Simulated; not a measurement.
# Charge state +1 of Tl_Al in AlN (F-43m)

One charge state (+1) of a substitutional impurity in AlN (F-43m), run in a cell of 54 host atoms with 1 Al taken out and 1 Tl put in.

Program: an electronic-structure code. Level of theory: plane-wave PAW DFT, r2SCAN; relaxation and single points of a defect supercell at fixed charge in a uniform background. Results are calculated unless marked as measured.

### 1. The structure

The cell holds 54 atoms: 26 Al, 27 N and 1 Tl. Cell: a = 9.269 Å, b = 9.269 Å, c = 9.269 Å, α = 60.0°, β = 60.0°, γ = 60.0°. It derives from AlN (space group F-43m). Nearest the centre at fractional (0.333, 0.667, 0.667): Tl35 at 0.00 Å, N34 at 1.89 Å, N30 at 1.89 Å, N18 at 1.89 Å, N36 at 1.89 Å, Al23 at 3.09 Å, Al31 at 3.09 Å, Al5 at 3.09 Å. The cell carries charge +1.

Coordinates:

```xyz
54
Lattice="0.0000 6.5542 6.5542 6.5542 0.0000 6.5542 6.5542 6.5542 0.0000" Properties=species:S:1:pos:R:3 pbc="T T T"
Al    0.0000    0.0000    0.0000
N     1.0924    1.0924    1.0924
Al    2.1847    2.1847    0.0000
N     3.2771    3.2771    1.0924
Al    4.3695    4.3695    0.0000
N     5.4618    5.4618    1.0924
Al    2.1847    0.0000    2.1847
N     3.2771    1.0924    3.2771
Al    4.3695    2.1847    2.1847
N     5.4618    3.2771    3.2771
Al    6.5542    4.3695    2.1847
N     7.6466    5.4618    3.2771
Al    4.3695    0.0000    4.3695
N     5.4618    1.0924    5.4618
Al    6.5542    2.1847    4.3695
N     7.6466    3.2771    5.4618
Al    8.7389    4.3695    4.3695
N     9.8313    5.4618    5.4618
Al    0.0000    2.1847    2.1847
N     1.0924    3.2771    3.2771
Al    2.1847    4.3695    2.1847
N     3.2771    5.4618    3.2771
Al    4.3695    6.5542    2.1847
N     5.4618    7.6466    3.2771
Al    2.1847    2.1847    4.3695
N     3.2771    3.2771    5.4618
Al    4.3695    4.3695    4.3695
N     5.4618    5.4618    5.4618
Al    6.5542    6.5542    4.3695
N     7.6466    7.6466    5.4618
Al    4.3695    2.1847    6.5542
N     5.4618    3.2771    7.6466
Al    6.5542    4.3695    6.5542
N     7.6466    5.4618    7.6466
Tl    8.7389    6.5542    6.5542
N     9.8313    7.6466    7.6466
Al    0.0000    4.3695    4.3695
N     1.0924    5.4618    5.4618
Al    2.1847    6.5542    4.3695
N     3.2771    7.6466    5.4618
Al    4.3695    8.7389    4.3695
N     5.4618    9.8313    5.4618
Al    2.1847    4.3695    6.5542
N     3.2771    5.4618    7.6466
Al    4.3695    6.5542    6.5542
N     5.4618    7.6466    7.6466
Al    6.5542    8.7389    6.5542
N     7.6466    9.8313    7.6466
Al    4.3695    4.3695    8.7389
N     5.4618    5.4618    9.8313
Al    6.5542    6.5542    8.7389
N     7.6466    7.6466    9.8313
Al    8.7389    8.7389    8.7389
N     9.8313    9.8313    9.8313
```

Screening for the image-charge correction: ε∞ = 4.64, ε0 = 8.51, computed on the host (DFPT, PBEsol, on the r2SCAN cell), and a cell off the functional's own equilibrium shifts the ionic part.

The cell's shortest repeat is 9.3 Å.

The total moment is held at 3 μB.

### 2. Geometry, r2SCAN

Each atom starts 0.05 Å or so off its site in a random direction: a symmetric start keeps its symmetry, and would miss off-centre moves and Jahn–Teller distortions. Forces are taken at one point at (¼, ¼, ¼). The cell holds 1 electron fewer than the neutral one, with a uniform background that keeps it neutral on the whole. The moment is locked at 3 μB to get this spin state; other moments, where tried, are runs of their own.

qp1_M3.relax/input.yaml

```yaml
crystal:
  lattice:
    - [0.0, 6.55418986, 6.55418986]
    - [6.55418986, 0.0, 6.55418986]
    - [6.55418986, 6.55418986, 0.0]
  atoms:
    - { symbol: Al, position: [0.0, 0.0, 0.0] }
    - { symbol: "N", position: [0.08333333, 0.08333333, 0.08333333] }
    - { symbol: Al, position: [0.0, 0.0, 0.33333333] }
    - { symbol: "N", position: [0.08333333, 0.08333333, 0.41666667] }
    - { symbol: Al, position: [0.0, 0.0, 0.66666667] }
    - { symbol: "N", position: [0.08333333, 0.08333333, 0.75] }
    - { symbol: Al, position: [0.0, 0.33333333, 0.0] }
    - { symbol: "N", position: [0.08333333, 0.41666667, 0.08333333] }
    - { symbol: Al, position: [0.0, 0.33333333, 0.33333333] }
    - { symbol: "N", position: [0.08333333, 0.41666667, 0.41666667] }
    - { symbol: Al, position: [0.0, 0.33333333, 0.66666667] }
    - { symbol: "N", position: [0.08333333, 0.41666667, 0.75] }
    - { symbol: Al, position: [0.0, 0.66666667, 0.0] }
    - { symbol: "N", position: [0.08333333, 0.75, 0.08333333] }
    - { symbol: Al, position: [0.0, 0.66666667, 0.33333333] }
    - { symbol: "N", position: [0.08333333, 0.75, 0.41666667] }
    - { symbol: Al, position: [0.0, 0.66666667, 0.66666667] }
    - { symbol: "N", position: [0.08333333, 0.75, 0.75] }
    - { symbol: Al, position: [0.33333333, 0.0, 0.0] }
    - { symbol: "N", position: [0.41666667, 0.08333333, 0.08333333] }
    - { symbol: Al, position: [0.33333333, 0.0, 0.33333333] }
    - { symbol: "N", position: [0.41666667, 0.08333333, 0.41666667] }
    - { symbol: Al, position: [0.33333333, 0.0, 0.66666667] }
    - { symbol: "N", position: [0.41666667, 0.08333333, 0.75] }
    - { symbol: Al, position: [0.33333333, 0.33333333, 0.0] }
    - { symbol: "N", position: [0.41666667, 0.41666667, 0.08333333] }
    - { symbol: Al, position: [0.33333333, 0.33333333, 0.33333333] }
    - { symbol: "N", position: [0.41666667, 0.41666667, 0.41666667] }
    - { symbol: Al, position: [0.33333333, 0.33333333, 0.66666667] }
    - { symbol: "N", position: [0.41666667, 0.41666667, 0.75] }
    - { symbol: Al, position: [0.33333333, 0.66666667, 0.0] }
    - { symbol: "N", position: [0.41666667, 0.75, 0.08333333] }
    - { symbol: Al, position: [0.33333333, 0.66666667, 0.33333333] }
    - { symbol: "N", position: [0.41666667, 0.75, 0.41666667] }
    - { symbol: Tl, position: [0.33333333, 0.66666667, 0.66666667] }
    - { symbol: "N", position: [0.41666667, 0.75, 0.75] }
    - { symbol: Al, position: [0.66666667, 0.0, 0.0] }
    - { symbol: "N", position: [0.75, 0.08333333, 0.08333333] }
    - { symbol: Al, position: [0.66666667, 0.0, 0.33333333] }
    - { symbol: "N", position: [0.75, 0.08333333, 0.41666667] }
    - { symbol: Al, position: [0.66666667, 0.0, 0.66666667] }
    - { symbol: "N", position: [0.75, 0.08333333, 0.75] }
    - { symbol: Al, position: [0.66666667, 0.33333333, 0.0] }
    - { symbol: "N", position: [0.75, 0.41666667, 0.08333333] }
    - { symbol: Al, position: [0.66666667, 0.33333333, 0.33333333] }
    - { symbol: "N", position: [0.75, 0.41666667, 0.41666667] }
    - { symbol: Al, position: [0.66666667, 0.33333333, 0.66666667] }
    - { symbol: "N", position: [0.75, 0.41666667, 0.75] }
    - { symbol: Al, position: [0.66666667, 0.66666667, 0.0] }
    - { symbol: "N", position: [0.75, 0.75, 0.08333333] }
    - { symbol: Al, position: [0.66666667, 0.66666667, 0.33333333] }
    - { symbol: "N", position: [0.75, 0.75, 0.41666667] }
    - { symbol: Al, position: [0.66666667, 0.66666667, 0.66666667] }
    - { symbol: "N", position: [0.75, 0.75, 0.75] }
  host:
    repeats: [3, 3, 3]
    atoms:
      - { symbol: Al, position: [0.0, 0.0, 0.0] }
      - { symbol: "N", position: [0.25, 0.25, 0.25] }
total_charge: 1
basis:
  ecutwfc: 500
  xc_grid: 2
hamiltonian:
  xc: r2scan
  pseudopotentials: { kind: paw, paw: { folder: soft_1 } }
kpoints:
  mp_grid: { grid: [1, 1, 1], shift: [0.25, 0.25, 0.25] }
magnetization:
  spin_polarized: true
  initial_magnetization: 3
  spin_locking: { lock_magnetization: hard }
scf:
  occupations: { method: fixed }
  max_iter: 80
output:
  forces: true
  charged_corrections:
    epsilon: 4.64
    static_epsilon: 8.51
    defect_position: [0.333333, 0.666667, 0.666667]
relax:
  f_tol: 0.02
  max_steps: 80
  random_displacement: { amplitude: 0.05, seed: 3813 }
checkpoint:
  write: "../qp1_M3.relax.run"
  compress: false
  write_wavefunctions: true
  write_every: 100000
```

Command:

```console
$ dft run input.yaml --threads 4 --pin off --max-ram 7536MiB --backend cpu --events-out ev --progress --plain --runs-dir out
```

Numbers of over 12 decimals in the logs are rounded to 6 here.

The program printed:

```text
[... repeated set-up lines and file paths are left out, and long positions are rounded to six places ...]
Warning: This run holds its total moment fixed (magnetization.spin_locking.lock_magnetization: hard) and mixes its density by anderson or broyden (scf.mixing.algorithm, typed or taken by auto). [...]
Engine: dft, x86_64-unknown-linux-gnu
Pseudopotentials: kind: paw
Pseudopotential: Al, paw, valence charge 3, recommended cutoff 500 eV (meta_gga), soft_1/Al.paw
Pseudopotential: N, paw, valence charge 5, recommended cutoff 500 eV (meta_gga), soft_1/N.paw
Pseudopotential: Tl, paw, valence charge 13, recommended cutoff 500 eV (meta_gga), soft_1/Tl.paw
Functional definition: r2SCAN
  parameter k0 = 0.174
  parameter k1 = 0.065
  parameter a1 = 4.9479
  exchange = r2scan_x(k0 = k0, k1 = k1, a1 = a1)
  correlation = r2scan_c
Crystal: 54 atoms, lattice volume = 563.102 Å³
Basis set: ecut = 500 eV, 14331 PW (Γ), exchange–correlation on 144×144×144 points (8 copies of the dense FFT grid, shifted against one another)
Bands: 168, of which v1, the nominal top of the filled ones, is band 113 counted from 1 (112 counted from 0)
Symmetry: 1 space group operations
k-points: 1
Non-local potential: Al, projectors of the file, l = 0: 2, l = 1: 2, l = 2: 1
Non-local potential: N, projectors of the file, l = 0: 2, l = 1: 2, l = 2: 1
Non-local potential: Tl, projectors of the file, l = 0: 2, l = 1: 2, l = 2: 2, l = 3: 1
PAW form: soft (Blöchl's): semilocal exchange-correlation on the pseudo side does not see the compensation charge
PAW frozen core: Al, regenerated for the run's functional (the file was generated under x = pbe(κ = 0.804, μ = 0.219515), c = pbe(β = 0.066725))
PAW frozen core: N, regenerated for the run's functional (the file was generated under x = pbe(κ = 0.804, μ = 0.219515), c = pbe(β = 0.066725))
PAW frozen core: Tl, regenerated for the run's functional (the file was generated under x = pbe(κ = 0.804, μ = 0.219515), c = pbe(β = 0.066725))
PAW one-centre angular grid: Al, 302 points (default); XC on 160 Gauss nodes
PAW one-centre angular grid: N, 302 points (default); XC on 160 Gauss nodes
PAW one-centre angular grid: Tl, 590 points (default); XC on 160 Gauss nodes
Initial density: superposition of atomic densities (chi_scale 0.1, normalization cell, long waves kept (reshape's long-wave potential 0.26 eV rms))
Starting moments: Σ|m| = 3 μB on 54 of 54 sites
Initial wavefunctions: pseudopotential atomic-orbital guess
Functional: x = r2scan, c = r2scan; τ floored in thin density (d = 2e-4 eV/Å³)
SCF iter   1: F=—  HF=-36006.519264 eV  |F-HF|=—  |Δ(HF+E_count)|=         —  Δρ=7.00e-2 (↑7.00e-2 ↓6.69e-2)  dr2=1.33e2  dr2_τ=3.70e0  dr2_m=1.07e-1  M=3.000 μB ∫|m|=3.000 μB  β_m=1.20  ethr=3.10e-3  ⟨swp⟩=5.0  Hψ=1162  notcnv=0  defer=102
preconditioner: auto → Resta (q_TF=auto, 2.341 Å⁻¹)  ε∞=3.3  [insulator: Δε(μ)=0.136 eV  Ē_g=15.425 eV  n_scr=112 (ndim 8)  ℏωp=23.5 eV  f_vac=0.000  ε∞_Penn≈3.3]
spin=Collinear: Resta preconditioning applied to the charge; magnetization (m = ρ↑ − ρ↓) channel mixes plain (no charge-response kernel on spin).
SCF iter   2: F=—  HF=-35980.286512 eV  |F-HF|=—  |Δ(HF+E_count)|=    2.62e1  Δρ=3.78e-2 (↑3.57e-2 ↓3.78e-2)  dr2=3.64e1  dr2_τ=3.44e-1  dr2_m=3.22e-1  M=3.000 μB ∫|m|=3.137 μB  β_m=1.20  ethr=3.10e-3  ⟨swp⟩=3.0  Hψ=593  notcnv=0  defer=106  κ⁻¹=1.0e0(r=1)
SCF iter   3: F=—  HF=-35975.731124 eV  |F-HF|=—  |Δ(HF+E_count)|=    4.56e0  Δρ=1.92e-2 (↑1.92e-2 ↓1.86e-2)  dr2=5.71e0  dr2_τ=8.33e-2  dr2_m=9.50e-2  M=3.000 μB ∫|m|=3.137 μB  β_m=1.20  ethr=3.10e-3  ⟨swp⟩=3.0  Hψ=480  notcnv=0  defer=106  κ⁻¹=1.5e-1(r=2)
SCF iter   4: F=—  HF=-35976.416621 eV  |F-HF|=—  |Δ(HF+E_count)|=   6.85e-1  Δρ=1.36e-2 (↑1.29e-2 ↓1.36e-2)  dr2=2.34e0  dr2_τ=3.50e-2  dr2_m=3.31e-2  M=3.000 μB ∫|m|=3.087 μB  β_m=1.20  ethr=2.54e-3  ⟨swp⟩=3.0  Hψ=548  notcnv=0  defer=106  κ⁻¹=1.3e-2(r=3)
SCF iter   5: F=—  HF=-35976.534288 eV  |F-HF|=—  |Δ(HF+E_count)|=   1.18e-1  Δρ=8.74e-3 (↑8.00e-3 ↓8.74e-3)  dr2=8.69e-1  dr2_τ=1.84e-2  dr2_m=2.27e-2  M=3.000 μB ∫|m|=3.103 μB  β_m=1.20  ethr=1.04e-3  ⟨swp⟩=2.0  Hψ=358  notcnv=0  defer=106  κ⁻¹=1.3e-2(r=4)
SCF iter   6: F=—  HF=-35976.627764 eV  |F-HF|=—  |Δ(HF+E_count)|=   9.35e-2  Δρ=4.11e-3 (↑2.43e-3 ↓4.11e-3)  dr2=2.55e-1  dr2_τ=4.23e-3  dr2_m=1.34e-2  M=3.000 μB ∫|m|=3.090 μB  β_m=1.20  ethr=3.86e-4  ⟨swp⟩=2.0  Hψ=357  notcnv=0  defer=106  κ⁻¹=1.6e-3(r=5)
SCF iter   7: F=—  HF=-35976.630161 eV  |F-HF|=—  |Δ(HF+E_count)|=   2.40e-3  Δρ=9.19e-4 (↑8.06e-4 ↓9.19e-4)  dr2=9.96e-3  dr2_τ=2.47e-4  dr2_m=5.98e-4  M=3.000 μB ∫|m|=3.069 μB  β_m=1.20  ethr=1.13e-4  ⟨swp⟩=2.0  Hψ=437  notcnv=0  defer=107  κ⁻¹=2.0e-4(r=6)
SCF iter   8: F=—  HF=-35976.631937 eV  |F-HF|=—  |Δ(HF+E_count)|=   1.78e-3  Δρ=5.94e-4 (↑5.94e-4 ↓5.92e-4)  dr2=4.48e-3  dr2_τ=7.35e-5  dr2_m=2.72e-5  M=3.000 μB ∫|m|=3.071 μB  β_m=1.20  ethr=4.43e-6  ⟨swp⟩=2.0  Hψ=510  notcnv=0  defer=107  κ⁻¹=2.3e-5(r=7)
SCF iter   9: F=—  HF=-35976.632791 eV  |F-HF|=—  |Δ(HF+E_count)|=   8.54e-4  Δρ=2.99e-4 (↑2.75e-4 ↓2.99e-4)  dr2=1.14e-3  dr2_τ=1.75e-5  dr2_m=1.84e-5  M=3.000 μB ∫|m|=3.072 μB  β_m=1.20  ethr=1.99e-6  ⟨swp⟩=2.0  Hψ=467  notcnv=0  defer=107  κ⁻¹=5.8e-6(r=8)
[...]
relax step   7: F+E_penalty+E_count = -35983.88182372 eV  Δ(F+E_penalty+E_count) = -6.704e-3 eV  max|allowed force component| = 2.233e-2 eV/Å  Δτ_max = 0.0312 Å  (9 SCF iters, accepted)
[...]
relax step   8: F+E_penalty+E_count = -35983.88224621 eV  Δ(F+E_penalty+E_count) = -4.225e-4 eV  max|allowed force component| = 7.852e-3 eV/Å  Δτ_max = 0.0111 Å  (8 SCF iters, accepted)
NSCF: frozen V_eff on 1 k-points
the band table was solved once a step of the walk had ended and its energy, with any forces and stress, was formed, with the checks that follow a solve (1885 applications of the Hamiltonian). They found nothing against the state; [...]
iter 1 solved again at ethr=2.89e-11 eV; its pass at ethr=3.10e-3 eV (dr2=6.49e-8 eV) is discarded
SCF iter   1: F=—  HF=-35983.882246 eV  |F-HF|=—  |Δ(HF+E_count)|=         —  Δρ=2.09e-6 (↑2.04e-6 ↓2.09e-6)  dr2=6.49e-8  dr2_τ=6.79e-10  dr2_m=3.60e-10  M=3.000 μB ∫|m|=3.237 μB  β_m=1.20  ethr=2.89e-11  ⟨swp⟩=1.0  Hψ=940  notcnv=0
SCF iter   2: F=-35983.882246 eV  HF=-35983.882246 eV  |F-HF|=2.32e-8  |Δ(HF+E_count)|=   2.16e-8  Δρ=1.51e-6 (↑1.51e-6 ↓1.51e-6)  dr2=3.46e-8  dr2_τ=3.09e-10  dr2_m=3.67e-11  M=3.000 μB ∫|m|=3.237 μB  ethr=2.89e-11  ⟨swp⟩=3.0  Hψ=734  notcnv=0
SCF 9 converged in 2 iterations: F = -35983.882246 eV  dr2 = 3.46e-8
NSCF: frozen V_eff on 1 k-points
the band table was solved once a step of the walk had ended and its energy, with any forces and stress, was formed, with the checks that follow a solve (1300 applications of the Hamiltonian). They found nothing against the state; [...]
SCF converged after 2 iterations
Stability not checked: this state was not tested for a lower state beside it, because the mixer in use, unlike msr1, does not test its closes by its own steps (another_mixer; see scf.mixing.algorithm and scf.lower_state_search)
Magnetization: 3.0000 μB (114.0000 up, 111.0000 down)
Absolute magnetization: 3.2423 μB (∫|ρ↑−ρ↓|, with the PAW one-centre terms)
Spin contamination: 0.0199 ħ² per cell (⟨S²⟩ above its minimum at these occupations)
Per-site moments (μB) at R_I (Å): [(-3.136946719908856e-5, 0.779744), (0.00067885, 0.778393), (6.666316509685175e-5, 0.778337), [... 51 left out ...]
Free energy (F): -35983.882246 eV
Harris-Foulkes:  -35983.882246 eV  (|F-HF|=2.32e-8)
Internal energy: -35983.882246 eV  (E = F + TS)
E sigma→0 (E₀):  -35983.882246 eV
Fermi energy:    9.000740 (↑ 9.813645, ↓ 7.317645) eV
--- Per-component energies (eV) ---
  E_band       = 355.835110
  E_kinetic    = 4507.519937
  E_local      = -6594.702134  (includes V_loc(G=0)·N_el)
  E_nonlocal   = 1488.877128
  E_hartree    = 2481.447925
  E_xc         = -2730.386111
  E_vxc        = -3272.803785  (∫ρ·V_xc dr)
  E_paw        = -26075.476547  (= ΣΔE_a)
  E_vpaw       = -912.657807  (= ΣTr[D̂ρ^β])
  E_aug_tail   = -0.000165  (compensation charges beyond the density's cutoff)
  E_vtau       = 176.705605  (kinetic-family band-sum trace: ∫τ·v_τ [+ j·A + Jᵃ·Aᵃ] dr)
  E_ewald      = -9059.840773
  E_core_change = -1.321507  (= ΣΔE_core)
  E_smearing   = -0.000000  (= −TS)
  E_closure    = 0.000000  (closes the sum)
  E_deformation_potential = 17.568755  (in the stress; not in F)
  Σ components = -35983.882246   (vs F -35983.882246, Δ=0.00e0)
--- Forces (eV/Å), atoms counted from 1 ---
  atom   1  Al    -0.00268955    -0.00138979    -0.00121788
  atom   2  N     -0.00328301    -0.00295049    -0.00301455
  [... 2 atoms left out ...]
  atom   5  Al    -0.00319890     0.00583653     0.00254235
  [... 7 atoms left out ...]
  atom  13  Al    -0.00151926     0.00159591     0.00481875
  [... 4 atoms left out ...]
  atom  18  N      0.00018877    -0.00053831     0.00114763
  [... 4 atoms left out ...]
  atom  23  Al    -0.00410148    -0.00470754    -0.00466706
  [... 6 atoms left out ...]
  atom  30  N      0.00288625    -0.00702191     0.00723113
  atom  31  Al    -0.00120270    -0.00470652    -0.00362952
  [... 2 atoms left out ...]
  atom  34  N      0.00324505     0.00433093    -0.00541745
  atom  35  Tl    -0.00047925    -0.00765024    -0.00251504
  atom  36  N      0.00571733     0.00476777     0.00686922
  [... 16 atoms left out ...]
  atom  53  Al    -0.00011195    -0.00317995    -0.00278240
  [... 1 atom left out ...]
  max |Σ_I F_I| component: 3.43e-2 eV/Å
--- Charged-cell corrections in eV (Makov–Payne, q = +1.000 e, ε = 8.510) ---
  F (periodic)     = -35983.882246  (uncorrected; the corrections below are reported, never added to it)
  E_corr1          = +0.295917  (monopole, q²α_M/2εL)
  F Makov-Payne    = -35983.586329  (F + E_corr1; no measured alignment; for a localised charge, not one spread in a band: unchecked)
  no potential alignment in this run, which stands beside a crystal: run the host's input off dft write-host-input, and read the two finished runs by dft place-levels (neither reads a slab, a wire or a sheet, whose cell leaves a vacuum)
--- Band table (eV) ---
  k-point 0 ↑: bands = ["-8.7854", "-8.0001", "-7.9625", "-7.9613", [... 160 left out ...] "18.6759", "19.0145", "19.0292", "19.0300"]
  k-point 0 ↓: bands = ["-8.5598", "-7.8282", "-7.4265", "-7.4264", [... 160 left out ...] "18.7241", "19.0516", "19.0756", "19.0764"]
--- Relaxed structure (8 steps of the walk, 7 accepted, 0 SCFs on fresh bases) ---
  F+E_penalty+E_count = -35983.88224621 eV   max|allowed force component| = 7.852e-3 eV/Å
  atoms:
    - { symbol: Al, position: [0.000159, 0.000526, 0.000643] }
    - { symbol: N, position: [0.084052, 0.083873, 0.083985] }
    [... 2 atoms left out ...]
    - { symbol: Al, position: [-0.004242, 0.010762, 0.664782] }
    [... 7 atoms left out ...]
    - { symbol: Al, position: [-0.004223, 0.664660, 0.010869] }
    [... 4 atoms left out ...]
    - { symbol: N, position: [0.026890, 0.770282, 0.770403] }
    [... 4 atoms left out ...]
    - { symbol: Al, position: [0.333798, 0.003483, 0.667069] }
    [... 6 atoms left out ...]
    - { symbol: N, position: [0.437211, 0.359713, 0.770591] }
    - { symbol: Al, position: [0.333803, 0.666935, 0.003594] }
    [... 2 atoms left out ...]
    - { symbol: N, position: [0.437197, 0.770439, 0.359893] }
    - { symbol: Tl, position: [0.332226, 0.665162, 0.665359] }
    - { symbol: N, position: [0.427877, 0.761020, 0.761150] }
    [... 16 atoms left out ...]
    - { symbol: Al, position: [0.670330, 0.666936, 0.667052] }
    [... 1 atom left out ...]
```

Wall time 3 min (4 threads of Intel Xeon Platinum 8259CL at 2.50GHz (Skylake/Cascade Lake), shared host); peak memory 1.9 GiB; 11 min of CPU time.

The steps of the relaxation:

```
step  energy less that of the first step (eV)  largest force component (eV/Å)
   1                                   0.0000                          6.2145
   2                                  -5.2361                          2.5388
   3                                  -7.0246                          0.8862
   4                                  -7.2139                          0.3350
   5                                  -7.2419                          0.1143
   6                                  -7.2398                          0.2409
   7                                  -7.2486                          0.0223
   8                                  -7.2490                          0.0079
```

Relaxation step 6 was tried and not accepted.

The atoms that moved most (Å, from the sites as typed, ahead of the random displacement, the mean shift of all atoms taken out):

```
atom      dx      dy      dz  length
 N30  -0.241   0.265  -0.242   0.433
 N34  -0.241  -0.242   0.265   0.432
 N18   0.264  -0.240  -0.241   0.430
 N36   0.142   0.142   0.142   0.246
Al21   0.040  -0.045   0.055   0.081
Al25   0.040   0.055  -0.044   0.081
 Al5   0.055  -0.044   0.039   0.081
Al51  -0.044   0.039   0.055   0.081
```

The largest force component ends at 0.0079 eV/Å, within the tolerance of 0.02 eV/Å. The energy fell by 7.25 eV, counted from the randomly displaced start.

Neighbours of Tl35 at the end:

```
atom  distance (Å)
 N36         2.174
 N18         2.311
 N30         2.312
 N34         2.312
Al29         3.126
Al33         3.126
Al17         3.127
Al53         3.150
Al31         3.151
Al23         3.151
Al47         3.160
Al51         3.160
Al25         3.161
Al13         3.161
Al21         3.161
 Al5         3.162
```

(Part 1 of 2 ends here.)

[Logs are printed without paths, hosts, clocks, repeated set-up lines and the standing remarks that a program may print on its own settings, such as how far it seeks lower states.]

[Hosts, paths, dates, database ids (printed as entryN), source tags and the programs' standing remarks are cut or masked in the printed files.]

[A defect's name tells the site on which it was built; relaxed atoms can leave that site.]

[For some hosts the program warned that the k-mesh of the response run may be too coarse for force constants and the static dielectric constant; such warnings are not shown here.]
